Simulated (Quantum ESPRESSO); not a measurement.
# P (Cmce): functionals and potentials for phonons, part 2 of 4

Wanted: the same phonon run on P (Cmce) at several levels.

Quantum ESPRESSO 7.5; DFT LDA, scalar-relativistic, plane waves, PseudoDojo norm-conserving pseudopotentials.

So far. Step 2 (A first look): A gap of 0.11 eV on this mesh is too small to trust, so smearing is kept; the start stands at -2.5 GPa. Step 4 (Self-consistent run for the response): The cell stands at 0.0073 GPa, close enough for phonons.

## (5) Linear response at Γ

At q = 0 one unit cell holds all displacements; symmetry groups them into irreducible representations that are solved one by one. With smeared occupations no response to a homogeneous field can be asked.

Input file ph.in:

```
phonons
 &inputph
    prefix='x',
    outdir='./tmp',
    fildyn='g.dyn',
    tr2_ph=1.0d-18,
    alpha_mix(1)=0.4,
    nmix_ph=8,
 /
0.000000000000 0.000000000000 0.000000000000
```

On the command line:

```sh
$ OMP_NUM_THREADS=1 mpirun -n 4 ph.x -nk 4 -in ph.in > ph.out
```

Output:

```text
[banners, grids, parts of the stress and lines that vanish by symmetry left out]
[banner, memory and clock lines left out]
Program PHONON v.7.5

     ./tmp/x.save/

     IMPORTANT: XC functional enforced from input :
     Exchange-correlation= PW
                           (   1   4   0   0   0   0   0)
     Any further DFT definition will be discarded
     Please, verify this is what you really want

     G-vector sticks info

     Reading collected, re-writing distributed wavefunctions in ./tmp/

     Number and degeneracy of irreps per q-point
       N         xq(1)         xq(2)         xq(3)   N irreps
       1   0.000000000   0.000000000   0.000000000      12
     No degeneracy

     Calculation of q =    0.0000000   0.0000000   0.0000000

     phonons

     bravais-lattice index     =            0
     lattice parameter (alat)  =      10.0954  a.u.
     unit-cell volume          =     467.0889 (a.u.)^3
     number of atoms/cell      =            4
     number of atomic types    =            1
     kinetic-energy cut-off    =      48.0000  Ry
     charge density cut-off    =     192.0000  Ry
     convergence threshold     =      1.0E-18
     beta                      =       0.4000
     number of iterations used =            8
     Exchange-correlation= PW
                           (   1   4   0   0   0   0   0)

     celldm(1)=   10.09536  celldm(2)=    0.00000  celldm(3)=    0.00000
     celldm(4)=    0.00000  celldm(5)=    0.00000  celldm(6)=    0.00000

     crystal axes: (cart. coord. in units of alat)
               a(1) = (  0.3094 -0.9509  0.0000 )
               a(2) = (  0.3094  0.9509  0.0000 )
               a(3) = (  0.0000  0.0000  0.7714 )

     reciprocal axes: (cart. coord. in units 2 pi/alat)
               b(1) = (  1.6158 -0.5258  0.0000 )
               b(2) = (  1.6158  0.5258 -0.0000 )
               b(3) = ( -0.0000  0.0000  1.2963 )

     Atoms inside the unit cell:

     Cartesian axes

     site n.  atom      mass           positions (alat units)
        1  P      30.9738   tau(    1) = (    0.30944   -0.74843    0.05474  )
        2  P      30.9738   tau(    2) = (    0.30944   -0.20249    0.44045  )
        3  P      30.9738   tau(    3) = (    0.30944    0.74843    0.71668  )
        4  P      30.9738   tau(    4) = (    0.30944    0.20249    0.33097  )

     Computing dynamical matrix for
                    q = (   0.0000000   0.0000000   0.0000000 )

      9 Sym.Ops. (with q -> -q+G )

     G cutoff =  495.6610  (  20993 G-vectors)     FFT grid: ( 48, 48, 36)

     number of k points=   155  Gaussian smearing, width (Ry)=  0.0020

     PseudoPot. # 1 for P  read from file:
     ./pseudo/P.upf
     Pseudo is Norm-conserving + core correction, Zval =  5.0
     Using radial grid of 1298 points,  6 beta functions with:
                l(1) =   0
                l(2) =   0
                l(3) =   1
                l(4) =   1
                l(5) =   2
                l(6) =   2

     Mode symmetry, D_2h (mmm)  point group:

     Atomic displacements:
     There are   12 irreducible representations

     Representation     1      1 modes -  To be done

     Representation     2      1 modes -  To be done

     Representation     3      1 modes -  To be done

     Representation     4      1 modes -  To be done

     Representation     5      1 modes -  To be done

     Representation     6      1 modes -  To be done

     Representation     7      1 modes -  To be done

     Representation     8      1 modes -  To be done

     Representation     9      1 modes -  To be done

     Representation    10      1 modes -  To be done

     Representation    11      1 modes -  To be done

     Representation    12      1 modes -  To be done

     Alpha used in Ewald sum =   1.9000

     Representation #   1 mode #   1

     Self-consistent Calculation

     Pert. #  1: Fermi energy shift (Ry) =    -1.2623E-01     1.0340E-25

      iter #   1   av.it.:   5.8
      thresh= 1.000E-02 alpha_mix =  0.400 |ddv_scf|^2 =  4.824E-07

     Pert. #  1: Fermi energy shift (Ry) =    -9.6046E-02     1.9387E-26

      iter #   2   av.it.:  10.1
      thresh= 6.945E-05 alpha_mix =  0.400 |ddv_scf|^2 =  3.956E-08

     Pert. #  1: Fermi energy shift (Ry) =    -9.4902E-02    -3.1019E-25

      iter #   3   av.it.:  10.1
      thresh= 1.989E-05 alpha_mix =  0.400 |ddv_scf|^2 =  3.327E-09

     Pert. #  1: Fermi energy shift (Ry) =    -9.3667E-02     1.5510E-25

      iter #   4   av.it.:  10.1
      thresh= 5.768E-06 alpha_mix =  0.400 |ddv_scf|^2 =  3.732E-10

     Pert. #  1: Fermi energy shift (Ry) =    -9.3026E-02     7.7548E-26

      iter #   5   av.it.:  10.7
      thresh= 1.932E-06 alpha_mix =  0.400 |ddv_scf|^2 =  2.561E-12

     Pert. #  1: Fermi energy shift (Ry) =    -9.2700E-02     7.7548E-26

      iter #   6   av.it.:  10.6
      thresh= 1.600E-07 alpha_mix =  0.400 |ddv_scf|^2 =  5.957E-14

     Pert. #  1: Fermi energy shift (Ry) =    -9.2673E-02     7.7548E-26

      iter #   7   av.it.:  10.3
      thresh= 2.441E-08 alpha_mix =  0.400 |ddv_scf|^2 =  5.689E-15

     Pert. #  1: Fermi energy shift (Ry) =    -9.2673E-02     7.7548E-26

      iter #   8   av.it.:  10.7
      thresh= 7.543E-09 alpha_mix =  0.400 |ddv_scf|^2 =  3.216E-17

     Pert. #  1: Fermi energy shift (Ry) =    -9.2673E-02     7.7548E-26

      iter #   9   av.it.:  10.5
      thresh= 5.671E-10 alpha_mix =  0.400 |ddv_scf|^2 =  1.331E-18

     Pert. #  1: Fermi energy shift (Ry) =    -9.2673E-02     7.7548E-26

      iter #  10   av.it.:  10.7
      thresh= 1.154E-10 alpha_mix =  0.400 |ddv_scf|^2 =  5.967E-20

     End of self-consistent calculation

     Convergence has been achieved

     Representation #   2 mode #   2

     Self-consistent Calculation

     Pert. #  1: Fermi energy shift (Ry) =    -4.8717E-03    -5.1699E-26

      iter #   1   av.it.:   6.4
      thresh= 1.000E-02 alpha_mix =  0.400 |ddv_scf|^2 =  1.283E-05

     Pert. #  1: Fermi energy shift (Ry) =     3.6722E-02    -1.6544E-24

      iter #   2   av.it.:   9.8
      thresh= 3.582E-04 alpha_mix =  0.400 |ddv_scf|^2 =  7.403E-07

     Pert. #  1: Fermi energy shift (Ry) =     2.7803E-02    -2.0680E-25

      iter #   3   av.it.:   9.6
      thresh= 8.604E-05 alpha_mix =  0.400 |ddv_scf|^2 =  3.063E-09

     Pert. #  1: Fermi energy shift (Ry) =     2.9895E-02    -1.5510E-25

      iter #   4   av.it.:  10.5
      thresh= 5.534E-06 alpha_mix =  0.400 |ddv_scf|^2 =  7.415E-11

     Pert. #  1: Fermi energy shift (Ry) =     2.9547E-02    -1.0340E-25

[...]
Pert. #  1: Fermi energy shift (Ry) =     2.9190E-02    -1.0340E-25

[...]
Pert. #  1: Fermi energy shift (Ry) =     2.9035E-02    -1.0340E-25

[...]
Pert. #  1: Fermi energy shift (Ry) =     2.9042E-02    -1.0340E-25

[...]
Pert. #  1: Fermi energy shift (Ry) =     2.9042E-02    -1.0340E-25

[...]
Pert. #  1: Fermi energy shift (Ry) =     2.9042E-02    -1.0340E-25

[...]
End of self-consistent calculation

     Convergence has been achieved

     Representation #   3 mode #   3

     Self-consistent Calculation
[...]
End of self-consistent calculation

     Convergence has been achieved

     Representation #   4 mode #   4

     Self-consistent Calculation
[...]
End of self-consistent calculation

     Convergence has been achieved

     Representation #   5 mode #   5

     Self-consistent Calculation
[...]
End of self-consistent calculation

     Convergence has been achieved

     Representation #   6 mode #   6

     Self-consistent Calculation
[...]
End of self-consistent calculation

     Convergence has been achieved

     Representation #   7 mode #   7

     Self-consistent Calculation
[...]
End of self-consistent calculation

     Convergence has been achieved

     Representation #   8 mode #   8

     Self-consistent Calculation
[...]
End of self-consistent calculation

     Convergence has been achieved

     Representation #   9 mode #   9

     Self-consistent Calculation
[...]
End of self-consistent calculation

     Convergence has been achieved

     Representation #  10 mode #  10

     Self-consistent Calculation
[...]
End of self-consistent calculation

     Convergence has been achieved

     Representation #  11 mode #  11

     Self-consistent Calculation
[...]
End of self-consistent calculation

     Convergence has been achieved

     Representation #  12 mode #  12

     Self-consistent Calculation
[...]
iter #   4   av.it.:   9.9
      thresh= 4.946E-06 alpha_mix =  0.400 |ddv_scf|^2 =  6.292E-10
      iter #   5   av.it.:  10.5
      thresh= 2.508E-06 alpha_mix =  0.400 |ddv_scf|^2 =  2.649E-11
      iter #   6   av.it.:  10.7
      thresh= 5.147E-07 alpha_mix =  0.400 |ddv_scf|^2 =  2.342E-13
      iter #   7   av.it.:  10.5
      thresh= 4.839E-08 alpha_mix =  0.400 |ddv_scf|^2 =  1.077E-14
      iter #   8   av.it.:  10.7
      thresh= 1.038E-08 alpha_mix =  0.400 |ddv_scf|^2 =  1.263E-16
      iter #   9   av.it.:  10.9
      thresh= 1.124E-09 alpha_mix =  0.400 |ddv_scf|^2 =  1.030E-18
      iter #  10   av.it.:  10.2
      thresh= 1.015E-10 alpha_mix =  0.400 |ddv_scf|^2 =  1.807E-19

     End of self-consistent calculation

     Convergence has been achieved

     Number of q in the star =    1
     List of q in the star:
          1   0.000000000   0.000000000   0.000000000

     Diagonalizing the dynamical matrix

     q = (    0.000000000   0.000000000   0.000000000 )

 **************************************************************************
     freq (    1) =      -0.018593 [THz] =      -0.620193 [cm-1]
     freq (    2) =      -0.005387 [THz] =      -0.179706 [cm-1]
     freq (    3) =      -0.005195 [THz] =      -0.173297 [cm-1]
     freq (    4) =       3.061750 [THz] =     102.128987 [cm-1]
     freq (    5) =       5.361228 [THz] =     178.831316 [cm-1]
     freq (    6) =       6.425667 [THz] =     214.337187 [cm-1]
     freq (    7) =      10.826436 [THz] =     361.131034 [cm-1]
     freq (    8) =      11.779227 [THz] =     392.912709 [cm-1]
     freq (    9) =      12.381165 [THz] =     412.991218 [cm-1]
     freq (   10) =      12.554529 [THz] =     418.774007 [cm-1]
     freq (   11) =      13.376589 [THz] =     446.194975 [cm-1]
     freq (   12) =      13.695788 [THz] =     456.842317 [cm-1]
 **************************************************************************

     Mode symmetry, D_2h (mmm)  point group:

     freq (   1-   1) =         -0.6  [cm-1]   --> B_1u            I
     freq (   2-   2) =         -0.2  [cm-1]   --> B_2u            I
     freq (   3-   3) =         -0.2  [cm-1]   --> B_3u            I
     freq (   4-   4) =        102.1  [cm-1]   --> B_1u            I
     freq (   5-   5) =        178.8  [cm-1]   --> B_1g            R
     freq (   6-   6) =        214.3  [cm-1]   --> B_2g            R
     freq (   7-   7) =        361.1  [cm-1]   --> A_g             R
     freq (   8-   8) =        392.9  [cm-1]   --> B_2g            R
     freq (   9-   9) =        413.0  [cm-1]   --> A_u
     freq (  10-  10) =        418.8  [cm-1]   --> B_3g            R
     freq (  11-  11) =        446.2  [cm-1]   --> A_g             R
     freq (  12-  12) =        456.8  [cm-1]   --> B_3u            I
```

Wall time 13 min (4 MPI ranks of Arm Neoverse V2, shared host); 52 min of CPU time.

This step gave:

```yaml
largest_acoustic_frequency_at_the_zone_centre_before_the_sum_rule: -0.62 cm⁻¹
highest_optical_zone_centre_mode_no_lo_to_term: 456.8 cm⁻¹
lowest_optical_zone_centre_mode: 102.1 cm⁻¹
```

The acoustic modes at Γ come out as far as 0.6 cm⁻¹ from zero, where they should vanish, a small numerical error.

## (6) Modes with the sum rule

A rigid shift of the crystal must cost nothing, but grids and finite bases break this; the acoustic sum rule is imposed before the matrix is diagonalised again.

Input file dynmat.in:

```
 &input
    fildyn='g.dyn',
    asr='crystal',
    fileig='dynmat.eig',
 /
```

On the command line:

```sh
$ dynmat.x -in dynmat.in > dynmat.out
```

Output:

```text
[banner, memory and clock lines left out]
Program DYNMAT v.7.5

     Reading Dynamical Matrix from file g.dyn
     ...Force constants read
     ...epsilon and Z* not read (not found on file)
     Acoustic Sum Rule: || Z*(ASR) - Z*(orig)|| =    0.000000E+00
     Acoustic Sum Rule: ||dyn(ASR) - dyn(orig)||=    1.157670E-06
     A direction for q was not specified:TO-LO splitting will be absent

     Polarizability (A^3 units)
     multiply by 1.000000 for Clausius-Mossotti correction
         0.000000    0.000000    0.000000
         0.000000    0.000000    0.000000
         0.000000    0.000000    0.000000

     IR activities are in (D/A)^2/amu units

# mode   [cm-1]    [THz]      IR
    1     -0.00   -0.0000    0.0000
    2      0.00    0.0000    0.0000
    3      0.00    0.0000    0.0000
    4    102.13    3.0617    0.0000
    5    178.83    5.3612    0.0000
    6    214.34    6.4257    0.0000
    7    361.13   10.8264    0.0000
    8    392.91   11.7792    0.0000
    9    412.99   12.3812    0.0000
   10    418.77   12.5545    0.0000
   11    446.19   13.3766    0.0000
   12    456.84   13.6958    0.0000

   )
[end of the log left out, with the tail of the file of modes that dynmat.x writes under the same name]
```

Run time: 0.47 s. Hardware: 1 thread.

Unit eigenvectors of the mass-weighted matrix after the sum rule; no LO-TO term. Modes at Γ:

```
mode  frequency (cm⁻¹)  symmetry
   1               0.0  acoustic
   2               0.0  acoustic
   3               0.0  acoustic
   4             102.1       B1u
   5             178.8       B1g
   6             214.3       B2g
   7             361.1        Ag
   8             392.9       B2g
   9             413.0        Au
  10             418.8       B3g
  11             446.2        Ag
  12             456.8       B3u
```

Displacements in mode 4 (102.1 cm⁻¹), the largest set to 1:
```
P1   0.00  1.00  0.00
P2   0.00 -1.00  0.00
P3   0.00  1.00  0.00
P4   0.00 -1.00  0.00
```

Displacements in mode 5 (178.8 cm⁻¹), the largest set to 1:
```
P1   1.00  0.00  0.00
P2  -1.00  0.00  0.00
P3  -1.00  0.00  0.00
P4   1.00  0.00  0.00
```

The rule moves no optical mode by more than 0.1 cm⁻¹.

## (7) Relaxation, PBE, PseudoDojo NC

Each level has its own equilibrium cell, and frequencies belong to that cell.

The potential files change with the level, under the same file names as before.

This step: DFT PBE, scalar-relativistic, plane waves, PseudoDojo norm-conserving pseudopotentials (Quantum ESPRESSO 7.5).

Input file relax.in:

```
 &control
    calculation='vc-relax',
    prefix='x',
    outdir='./tmp',
    pseudo_dir='./pseudo',
    tprnfor=.true.,
    tstress=.true.,
    forc_conv_thr=2.0d-05,
    etot_conv_thr=1.0d-07,
    nstep=40,
 /
 &system
    ibrav=0,
    nat=4,
    ntyp=1,
    ecutwfc=53,
    occupations='smearing',
    smearing='mv',
    degauss=0.02,
 /
 &electrons
    conv_thr=1.0d-11,
    mixing_beta=0.7,
    electron_maxstep=100,
 /
 &ions
 /
 &cell
    press_conv_thr=0.2,
 /
ATOMIC_SPECIES
 P      30.9738  P.upf
CELL_PARAMETERS angstrom
     1.653076317   -5.080037831    0.000000000
     1.653076317    5.080037831    0.000000000
     0.000000000    0.000000000    4.121099815
ATOMIC_POSITIONS crystal
 P      0.893529317   0.106470683   0.070954360
 P      0.606470683   0.393529317   0.570954360
 P      0.106470683   0.893529317   0.929045640
 P      0.393529317   0.606470683   0.429045640
K_POINTS automatic
 12 12 10 0 0 0
```

On the command line:

```sh
$ OMP_NUM_THREADS=1 mpirun -n 4 pw.x -nk 4 -in relax.in > relax.out
```

Output:

```text
[banners, grids, parts of the stress and lines that vanish by symmetry left out]
[banner, memory and clock lines left out]
Program PWSCF v.7.5

[...]
kinetic-energy cutoff     =      53.0000  Ry
     charge density cutoff     =     212.0000  Ry
     scf convergence threshold =      1.0E-11
[...]
energy convergence thresh.=      1.0E-07
     force convergence thresh. =      2.0E-05
     press convergence thresh. =      2.0E-01
     Exchange-correlation= PBE
                           (   1   4   3   4   0   0   0)
[...]
8 Sym. Ops., with inversion, found ( 4 have fractional translation)
[...]
number of k points=   258  Marzari-Vanderbilt smearing, width (Ry)=  0.0200
[...]
c_bands:  1 eigenvalues not converged
[...]
End of self-consistent calculation
[...]
the Fermi energy is     8.7062 ev
[...]
number of k points=   258  Marzari-Vanderbilt smearing, width (Ry)=  0.0200
[...]
c_bands:  1 eigenvalues not converged
[...]
c_bands:  1 eigenvalues not converged
     c_bands:  1 eigenvalues not converged
[...]
End of self-consistent calculation
[...]
the Fermi energy is     6.2623 ev
!    total energy              =     -55.39744643 Ry
[...]
convergence has been achieved in  12 iterations
[...]
atom    1 type  1   force =    -0.00000000    0.00000081    0.00000166
     atom    2 type  1   force =     0.00000000   -0.00000081    0.00000166
     atom    3 type  1   force =    -0.00000000   -0.00000081   -0.00000166
     atom    4 type  1   force =     0.00000000    0.00000081   -0.00000166
     Total force =     0.000004     Total SCF correction =     0.000000
[...]
total   stress  (Ry/bohr**3)                   (kbar)     P=        0.01
[...]
XML data file, charge density, pseudopotentials, collected wavefunctions
```

Wall time 18 min (4 MPI ranks).

Relaxation path:

```
step  energy less that of the first step (eV)  largest force (eV/Å)  pressure (GPa)  volume (Å³)
   1                                   0.0000                0.1227            5.32        69.22
   2                                  -0.0460                0.1481            2.51        71.11
   3                                  -0.0693                0.2976            0.45        73.14
   4                                  -0.0841                0.3078           -0.45        74.71
   5                                  -0.0995                0.2516           -0.84        76.20
   6                                  -0.1191                0.1364           -0.88        78.13
   7                                  -0.1401                0.0932           -0.44        80.65
   8                                  -0.1533                0.1642            0.11        82.47
   9                                  -0.1619                0.1372            0.42        83.52
  10                                  -0.1650                0.0443            0.27        83.66
  11                                  -0.1655                0.0060            0.08        83.63
  12                                  -0.1657                0.0186            0.00        83.72
  13                                  -0.1659                0.0271           -0.07        83.87
  14                                  -0.1662                0.0325           -0.12        84.09
  15                                  -0.1666                0.0342           -0.15        84.39
  16                                  -0.1670                0.0290           -0.16        84.82
  17                                  -0.1673                0.0137           -0.10        85.24
  18                                  -0.1673                0.0062           -0.05        85.25
  19                                  -0.1673                0.0008           -0.01        85.16
  20                                  -0.1673                0.0003            0.00        85.09
  21                                  -0.1673                0.0001            0.00        85.08
  22                                  -0.1675                0.0000            0.00        85.08
```

```
conventional cell, symmetrised  before   after   change
                         a (Å)   3.306   3.310   +0.1 %
                         b (Å)  10.160  11.276  +11.0 %
                         c (Å)   4.121   4.559  +10.6 %
              volume (Å³/atom)   17.30   21.27  +22.9 %
```

The atoms that moved most (Å, as changes of fractional coordinates times the final cell):

```
atom     dx      dy      dz  length
  P2  0.000   0.138   0.070   0.155
  P3  0.000   0.138  -0.070   0.155
  P1  0.000  -0.138   0.070   0.155
  P4  0.000  -0.138  -0.070   0.155
```

The relaxed structure:

```cif
data_structure
_symmetry_space_group_name_H-M 'P 1'
_symmetry_Int_Tables_number 1
_cell_length_a 5.8760
_cell_length_b 5.8760
_cell_length_c 4.5586
_cell_angle_alpha 90.000
_cell_angle_beta 90.000
_cell_angle_gamma 147.280
_cell_volume 85.08
loop_
_atom_site_label
_atom_site_type_symbol
_atom_site_fract_x
_atom_site_fract_y
_atom_site_fract_z
_atom_site_occupancy
P1 P 0.90577 0.09423 0.08622 1
P2 P 0.59423 0.40577 0.58622 1
P3 P 0.09423 0.90577 0.91378 1
P4 P 0.40577 0.59423 0.41378 1
```

Read from the output:

```
volume per atom : 21.27 Å³
pressure        : 0.001333 GPa
```

The volume changes by +22.9 % from the cell with which this run began.

[end of part 2 of 4]

[Host names and launcher messages were left out of these logs when they were recorded.]

[Logs are printed without paths, hosts, clocks, repeated set-up lines and the standing remarks that a program may print on its own settings, such as how far it seeks lower states.]

[Hosts, paths, dates, database ids (printed as entryN), source tags and the programs' standing remarks are cut or masked in the printed files.]
